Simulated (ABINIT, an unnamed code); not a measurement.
# Quasiparticle gap of SrAlSiH (P3m1) in ABINIT, part 3 of 3

Wanted: ground state, empty states, screening and self-energy for SrAlSiH (P3m1).

ABINIT 10.8.3; LDA and many-body steps on it, plane waves. Known limits of the many-body steps: not at the basis limit; no spin-orbit coupling; coarse k mesh.

So far. Step 3 (Bands along the symmetry lines): The gap is 0.528 eV, −0.005 eV from the run before at this level. Step 4 (Empty states on the mesh, 3×3×2 mesh, 84 bands): On this mesh the gap is 0.899 eV. The earlier step found 0.533 eV, so this mesh misses an edge.

### Step 5. Screening, 3×3×2 mesh, 78 bands, screening to 119.7 eV

The RPA dielectric matrix is built and inverted for each q.

This step: RPA screening on LDA, plane waves, norm-conserving pseudopotentials.

File run.abi:

```
acell 3*1.0 Angstrom
rprim 
  4.229390707967 0.000000000008 0.000000000000
  -2.114695353990 3.662759795625 0.000000000000
  0.000000000000 0.000000000000 4.964784000000
ntypat 4
znucl 38 13 14 1
natom 4
typat 1 2 3 4
xred 
  0.000000000000 0.000000000000 0.000185000000
  0.666666666667 0.333333333333 0.460426000000
  0.333333333333 0.666666666667 0.554735000000
  0.666666666667 0.333333333333 0.107654000000
pp_dirpath "pseudos"
pseudos "Sr.upf, Al.upf, Si.upf, H.upf"
ecut 31
ngkpt 3 3 2
nshiftk 1
shiftk 0 0 0
kptopt 1
chksymbreak 0
istwfk *1
occopt 1
irdwfk 1
optdriver 3
nband 78
ecuteps 4.4
inclvkb 2
awtr 1
symchi 1
indata_prefix "in"
outdata_prefix "out"
tmpdata_prefix "tmp"
```

The run is started by

```bash
> OMP_NUM_THREADS=1 mpirun -n 4 abinit run.abi > log
```

Numbers of over 12 decimals in the logs are rounded to 6 here.

Log:

```text
.Version 10.8.3 of ABINIT. v10.8.2 released Aug 2026.

 Symmetries : space group P3 m 1 (#156); Bravais hP (primitive hexag.)
[... echo of the input left out ...]
== DATASET  1 ==================================================================
-   mpi_nproc: 4, omp_nthreads: 1 (-1 if OMP is not activated)

--- !DatasetInfo
iteration_state: {dtset: 1, }
dimensions: {natom: 4, nkpt: 6, mband: 78, nsppol: 1, nspinor: 1, nspden: 1, mpw: 4308, }
cutoff_energies: {ecut:  31.0, pawecutdg:  -1.0, }
electrons: {nelect:   1.80000000E+01, charge:   0.00000000E+00, occopt:   1.00000000E+00, tsmear:   1.00000000E-02, }

 SCREENING: Calculation of the susceptibility and dielectric matrices

 Based on a program developped by R.W. Godby, V. Olevano, G. Onida, and L. Reining.
 Incorporated in ABINIT by V. Olevano, G.-M. Rignanese, and M. Torrent.
.Using double precision arithmetic ; gwpc =  8

[... cell and pseudopotentials left out ...]
--------------------------------------------------------------------------------

 ==== K-mesh for the wavefunctions ====
 Number of points in the irreducible wedge :     6
[... list of points left out ...]
 Together with  6 symmetry operations and time-reversal symmetry
 yields    18 points in the full Brillouin Zone.

 ==== Q-mesh for the screening function ====
 Number of points in the irreducible wedge :     6
[... list of points left out ...]
 Together with  6 symmetry operations and time-reversal symmetry
 yields    18 points in the full Brillouin Zone.

 setmesh: FFT mesh size selected  =    24x   24x   32
          total number of points  =        18432

 vcoul_init : cutoff-mode = AUXILIARY_FUNCTION
 q-points for optical limit:   1
     1)      0.000010    0.000020    0.000030

- screening: taking advantage of time-reversal symmetry
- Maximum band index for partially occupied states nbvw = 9
- Remaining bands to be divided among processors   nbcw = 69
- Number of bands treated by each node ~17

 Number of electrons calculated from density =   18.0000; Expected =   18.0000
 average of density, n =  0.034681
 r_s =    1.9023
 omega_plasma =   17.9639 [eV]

 calculating chi0 at frequencies [eV] :
  1    0.000000E+00    0.000000E+00
  2    0.000000E+00    1.796388E+01

--------------------------------------------------------------------------------
  q-point number  1        q = ( 0.000000, 0.000000, 0.000000) [r.l.u.]
--------------------------------------------------------------------------------
[... chi0 elements left out ...]
 For q-point:  0.000010 0.000020 0.000030
  dielectric constant =  21.3565
  dielectric constant without local fields =  24.1726

  Average fulfillment of the sum rule on Im[epsilon] for q-point    1 :     76.41  [%]
[... wings left out ...]
  q-point number  2        q = ( 0.333333, 0.000000, 0.000000) [r.l.u.]
--------------------------------------------------------------------------------
[... chi0 elements left out ...]
  Average fulfillment of the sum rule on Im[epsilon] for q-point    2 :     83.62  [%]

 [... 4 further q-points ...]
```

This step gave:

```yaml
eps_infinity_with_local_fields_on_this_mesh_along_the_program_s_q_direction: 21.36
the_same_without_local_fields: 24.17
plasma_frequency: 17.96 eV
plane_waves_in_the_screening_matrix: 225
```

Local fields lower ε∞ by 12 %. On a Γ-centred mesh this coarse the value itself is usually too large, while a short band sum pulls it down.

### Step 6. Self-energy, 3×3×2 mesh, 78 bands, screening to 119.7 eV

The self-energy is evaluated for the states that the input lists, and the levels follow from it, in one-shot runs by the linearised quasiparticle equation.

This step: G0W0 on LDA, plane waves, norm-conserving pseudopotentials.

run.abi: that of step 5 with these lines changed.

```diff
@@ -25,8 +25,19 @@
 irdwfk 1
-optdriver 3
+optdriver 4
 nband 78
+gwcalctyp 0
+ecutsigx 31
+symsigma 1
+nkptgw 3
+kptgw 
+  0.0000000000 0.0000000000 0.5000000000
+  0.3333333333 0.0000000000 0.0000000000
+  0.0000000000 0.0000000000 0.0000000000
+bdgw 
+  7 11
+  8 11
+  8 12
 ecuteps 4.4
-inclvkb 2
-awtr 1
-symchi 1
+irdscr 1
+ppmodel 1
 indata_prefix "in"
```

Log:

```text
.Version 10.8.3 of ABINIT. v10.8.2 released Aug 2026.

 Symmetries : space group P3 m 1 (#156); Bravais hP (primitive hexag.)
[... echo of the input left out ...]
== DATASET  1 ==================================================================
-   mpi_nproc: 4, omp_nthreads: 1 (-1 if OMP is not activated)

--- !DatasetInfo
iteration_state: {dtset: 1, }
dimensions: {natom: 4, nkpt: 6, mband: 78, nsppol: 1, nspinor: 1, nspden: 1, mpw: 4308, }
cutoff_energies: {ecut:  31.0, pawecutdg:  -1.0, }
electrons: {nelect:   1.80000000E+01, charge:   0.00000000E+00, occopt:   1.00000000E+00, tsmear:   1.00000000E-02, }

 SIGMA: Calculation of the GW corrections

 Based on a program developped by R.W. Godby, V. Olevano, G. Onida, and L. Reining.
 Incorporated in ABINIT by V. Olevano, G.-M. Rignanese, and M. Torrent.
.Using double precision arithmetic ; gwpc =  8

[... cell and pseudopotentials left out ...]
--------------------------------------------------------------------------------

 ==== K-mesh for the wavefunctions ====
 Number of points in the irreducible wedge :     6
[... list of points left out ...]
 Together with  6 symmetry operations and time-reversal symmetry
 yields    18 points in the full Brillouin Zone.

 ==== Q-mesh for screening function ====
 Number of points in the irreducible wedge :     6
[... list of points left out ...]
 Together with  6 symmetry operations and time-reversal symmetry
 yields    18 points in the full Brillouin Zone.

 vcoul_init : cutoff-mode = AUXILIARY_FUNCTION
 q-points for optical limit:   1
     1)      0.000010    0.000020    0.000030
 setmesh: FFT mesh size selected  =    36x   36x   48
          total number of points  =        62208

 Number of electrons calculated from density =   18.0000; Expected =   18.0000
 average of density, n =  0.034681
 r_s =    1.9023
 omega_plasma =   17.9639 [eV]

 === KS Band Gaps ===
  >>>> For spin  1
   Minimum direct gap =   1.7238 [eV], located at k-point      :   0.0000  0.0000  0.5000
   Fundamental gap    =   0.8989 [eV], Top of valence bands at :   0.0000  0.0000  0.5000
                                       Bottom of conduction at :   0.3333  0.0000  0.0000
 SIGMA fundamental parameters:
 PLASMON POLE MODEL  1
 number of plane-waves for SigmaX                 4265
 number of plane-waves for SigmaC and W            225
 number of plane-waves for wavefunctions          4265
 number of bands                                    78
 number of independent spin polarizations            1
 number of spinorial components                      1
 number of k-points in IBZ                           6
 number of q-points in IBZ                           6
 number of symmetry operations                       6
 number of k-points in BZ                           18
 number of q-points in BZ                           18
 number of frequencies for dSigma/dE                 9
 frequency step for dSigma/dE [eV]                0.25
 number of omega for Sigma on real axis              0
 max omega for Sigma on real axis  [eV]           0.00
 zcut for avoiding poles [eV]                     0.10

 EPSILON^-1 parameters (SCR file):
 dimension of the eps^-1 matrix on file            225
 dimension of the eps^-1 matrix used               225
 number of plane-waves for wavefunctions          4265
 number of bands                                    78
 number of q-points in IBZ                           6
 number of frequencies                               2
 number of real frequencies                          1
 number of imag frequencies                          1

 matrix elements of self-energy operator (all in [eV])

 Perturbative Calculation

--- !SelfEnergy_ee
iteration_state: {dtset: 1, }
kpoint     : [   0.000,    0.000,    0.500, ]
spin       : 1
KS_gap     :    1.724
QP_gap     :    2.443
Delta_QP_KS:    0.719
data: !SigmaeeData |
     Band     E0 <VxcDFT>   SigX SigC(E0)      Z dSigC/dE  Sig(E)    E-E0       E
        7   5.307 -10.362 -12.055   1.303   0.755  -0.324 -10.657  -0.294   5.013
        8   5.307 -10.362 -12.055   1.303   0.755  -0.324 -10.657  -0.294   5.013
        9   5.592 -10.313 -11.668   1.067   0.761  -0.314 -10.532  -0.219   5.372
       10   7.316  -9.701  -5.271  -3.784   0.773  -0.293  -9.201   0.500   7.815
       11   7.316  -9.701  -5.271  -3.784   0.773  -0.293  -9.201   0.500   7.815

--- !SelfEnergy_ee
iteration_state: {dtset: 1, }
kpoint     : [   0.333,    0.000,    0.000, ]
spin       : 1
KS_gap     :    1.837
QP_gap     :    2.291
Delta_QP_KS:    0.453
data: !SigmaeeData |
     Band     E0 <VxcDFT>   SigX SigC(E0)      Z dSigC/dE  Sig(E)    E-E0       E
        8   4.262 -10.088 -12.125   1.630   0.750  -0.334 -10.393  -0.306   3.956
        9   4.653  -9.594 -10.850   1.075   0.759  -0.317  -9.731  -0.137   4.516
       10   6.491  -9.134  -5.164  -3.561   0.773  -0.294  -8.818   0.316   6.807
       11   7.790  -9.324  -5.027  -3.864   0.775  -0.290  -8.988   0.336   8.126

--- !SelfEnergy_ee
iteration_state: {dtset: 1, }
kpoint     : [   0.000,    0.000,    0.000, ]
spin       : 1
KS_gap     :    2.108
QP_gap     :    2.593
Delta_QP_KS:    0.485
data: !SigmaeeData |
     Band     E0 <VxcDFT>   SigX SigC(E0)      Z dSigC/dE  Sig(E)    E-E0       E
        8   4.924 -10.190 -11.812   1.313   0.757  -0.321 -10.424  -0.234   4.690
        9   4.924 -10.190 -11.812   1.313   0.757  -0.321 -10.424  -0.234   4.690
       10   7.032  -9.222  -5.044  -3.851   0.767  -0.304  -8.971   0.251   7.283
       11   8.508  -9.456  -4.949  -4.056   0.763  -0.311  -9.112   0.344   8.852
       12   8.508  -9.456  -4.949  -4.056   0.763  -0.311  -9.112   0.344   8.852

== END DATASET(S) ==============================================================
================================================================================

 -outvars: echo values of variables after computation  --------
           etotal      0.0000000000E+00
            nband          78
             nkpt           6
          spgroup         156
 [... the other variables as echoed above ...]

 Calculation completed.
```

This step gave:

```
G0W0 gap on the points computed              : 1.435 eV
starting gap on the mesh                     : 0.8991 eV
k of the valence top                         : 0, 0, 0.5
k of the conduction bottom                   : 0.3333, 0, 0
Z at the valence top                         : 0.761
Z at the conduction bottom                   : 0.773
least direct G0W0 gap on the computed points : 2.291 eV
```

The gap on the mesh goes from 0.90 eV to 1.44 eV, a correction of +0.54 eV. The start differs from the 0.53 eV found before because the two sample other k points.

Limits: finite bands, cutoff and mesh; no spin-orbit coupling; coarse k mesh. v1 is the top filled band, c1 the lowest empty one. Levels before and after the correction, in eV, zero at the valence-band top of each column:

|  | conduction bottom | valence top |
| --- | --- | --- |
| Kohn-Sham | 0.90 | 0.00 |
| G0W0 | 1.44 | 0.00 |

|  | level | energy (eV) |
| --- | --- | --- |
| Kohn-Sham | (0 0 0.5) v3-v2 | -0.284 |
| Kohn-Sham | (0 0 0.5) v1 | 0.000 |
| Kohn-Sham | (0 0 0.5) c1-c2 | 1.724 |
| Kohn-Sham | (0.333 0 0) v2 | -1.330 |
| Kohn-Sham | (0.333 0 0) v1 | -0.939 |
| Kohn-Sham | (0.333 0 0) c1 | 0.899 |
| Kohn-Sham | (0.333 0 0) c2 | 2.198 |
| G0W0 | (0 0 0.5) v3-v2 | -0.359 |
| G0W0 | (0 0 0.5) v1 | 0.000 |
| G0W0 | (0 0 0.5) c1-c2 | 2.443 |
| G0W0 | (0.333 0 0) v2 | -1.416 |
| G0W0 | (0.333 0 0) v1 | -0.856 |
| G0W0 | (0.333 0 0) c1 | 1.435 |
| G0W0 | (0.333 0 0) c2 | 2.754 |

### Step 8. Summary of results

* LDA gap: 0.53 eV, indirect
* G0W0 gap on the mesh: 1.44 eV
* G0W0 gap over the zone (rigid shift): 1.06 eV
* GW settings: 3×3×2 mesh, 78 bands, screening to 119.7 eV, Godby-Needs plasmon pole
* known limits: not at the basis limit; no spin-orbit coupling; coarse k mesh

G0W0 moves the gap on the mesh from 0.90 eV to 1.44 eV (+0.54 eV), with Z of 0.76 and 0.77 at the edges. The mesh misses the band edges by 0.37 eV in all; a rigid shift gives 1.06 eV for the zone. Local fields lower the RPA ε∞ on this mesh from 24.17 to 21.36; a Γ-centred mesh this coarse tends to raise both, most where the direct gap is narrow, while a short band sum lowers them. Only 3 of the mesh's irreducible points were corrected, so a valley elsewhere could overtake. Bands and cutoff are finite, so the gap is not at the basis limit. The miss can reach some tenths of an eV and take either sign; the mesh is an error of its own. In the G0W0 run levels were corrected at 3 k points alone, so a gap called «on the mesh» is the least over those, and an edge elsewhere would be missed. A denser mesh or path gives a starting gap of 0.53 eV: the GW mesh misses a band edge, so its gaps are not the fundamental one. The 3×3×2 mesh is coarse for this cell, which bears on the long-range parts of exchange and screening. The many-body steps are scalar-relativistic: spin-orbit coupling is not in them.

[Paths, hosts, dates, memory and timing lines, banners, echoed tables and standing remarks are left out of the program output.]

[Logs are printed without paths, hosts, clocks, repeated set-up lines and the standing remarks that a program may print on its own settings, such as how far it seeks lower states.]

[Runs of the session that timed out or met a known fault of the program may be left out.]

[Hosts, paths, dates, database ids (printed as entryN), source tags and the programs' standing remarks are cut or masked in the printed files.]

[G0W0 gaps are taken among the corrected bands and points alone; a level outside them can change the order at an edge.]

[Where the unnamed code stands beside ABINIT at settings called matched, ABINIT's density can come from a denser mesh and the files from another edition; pairs whose starting gaps differed by over 0.03 eV were left out, so agreement reads better than it is.]
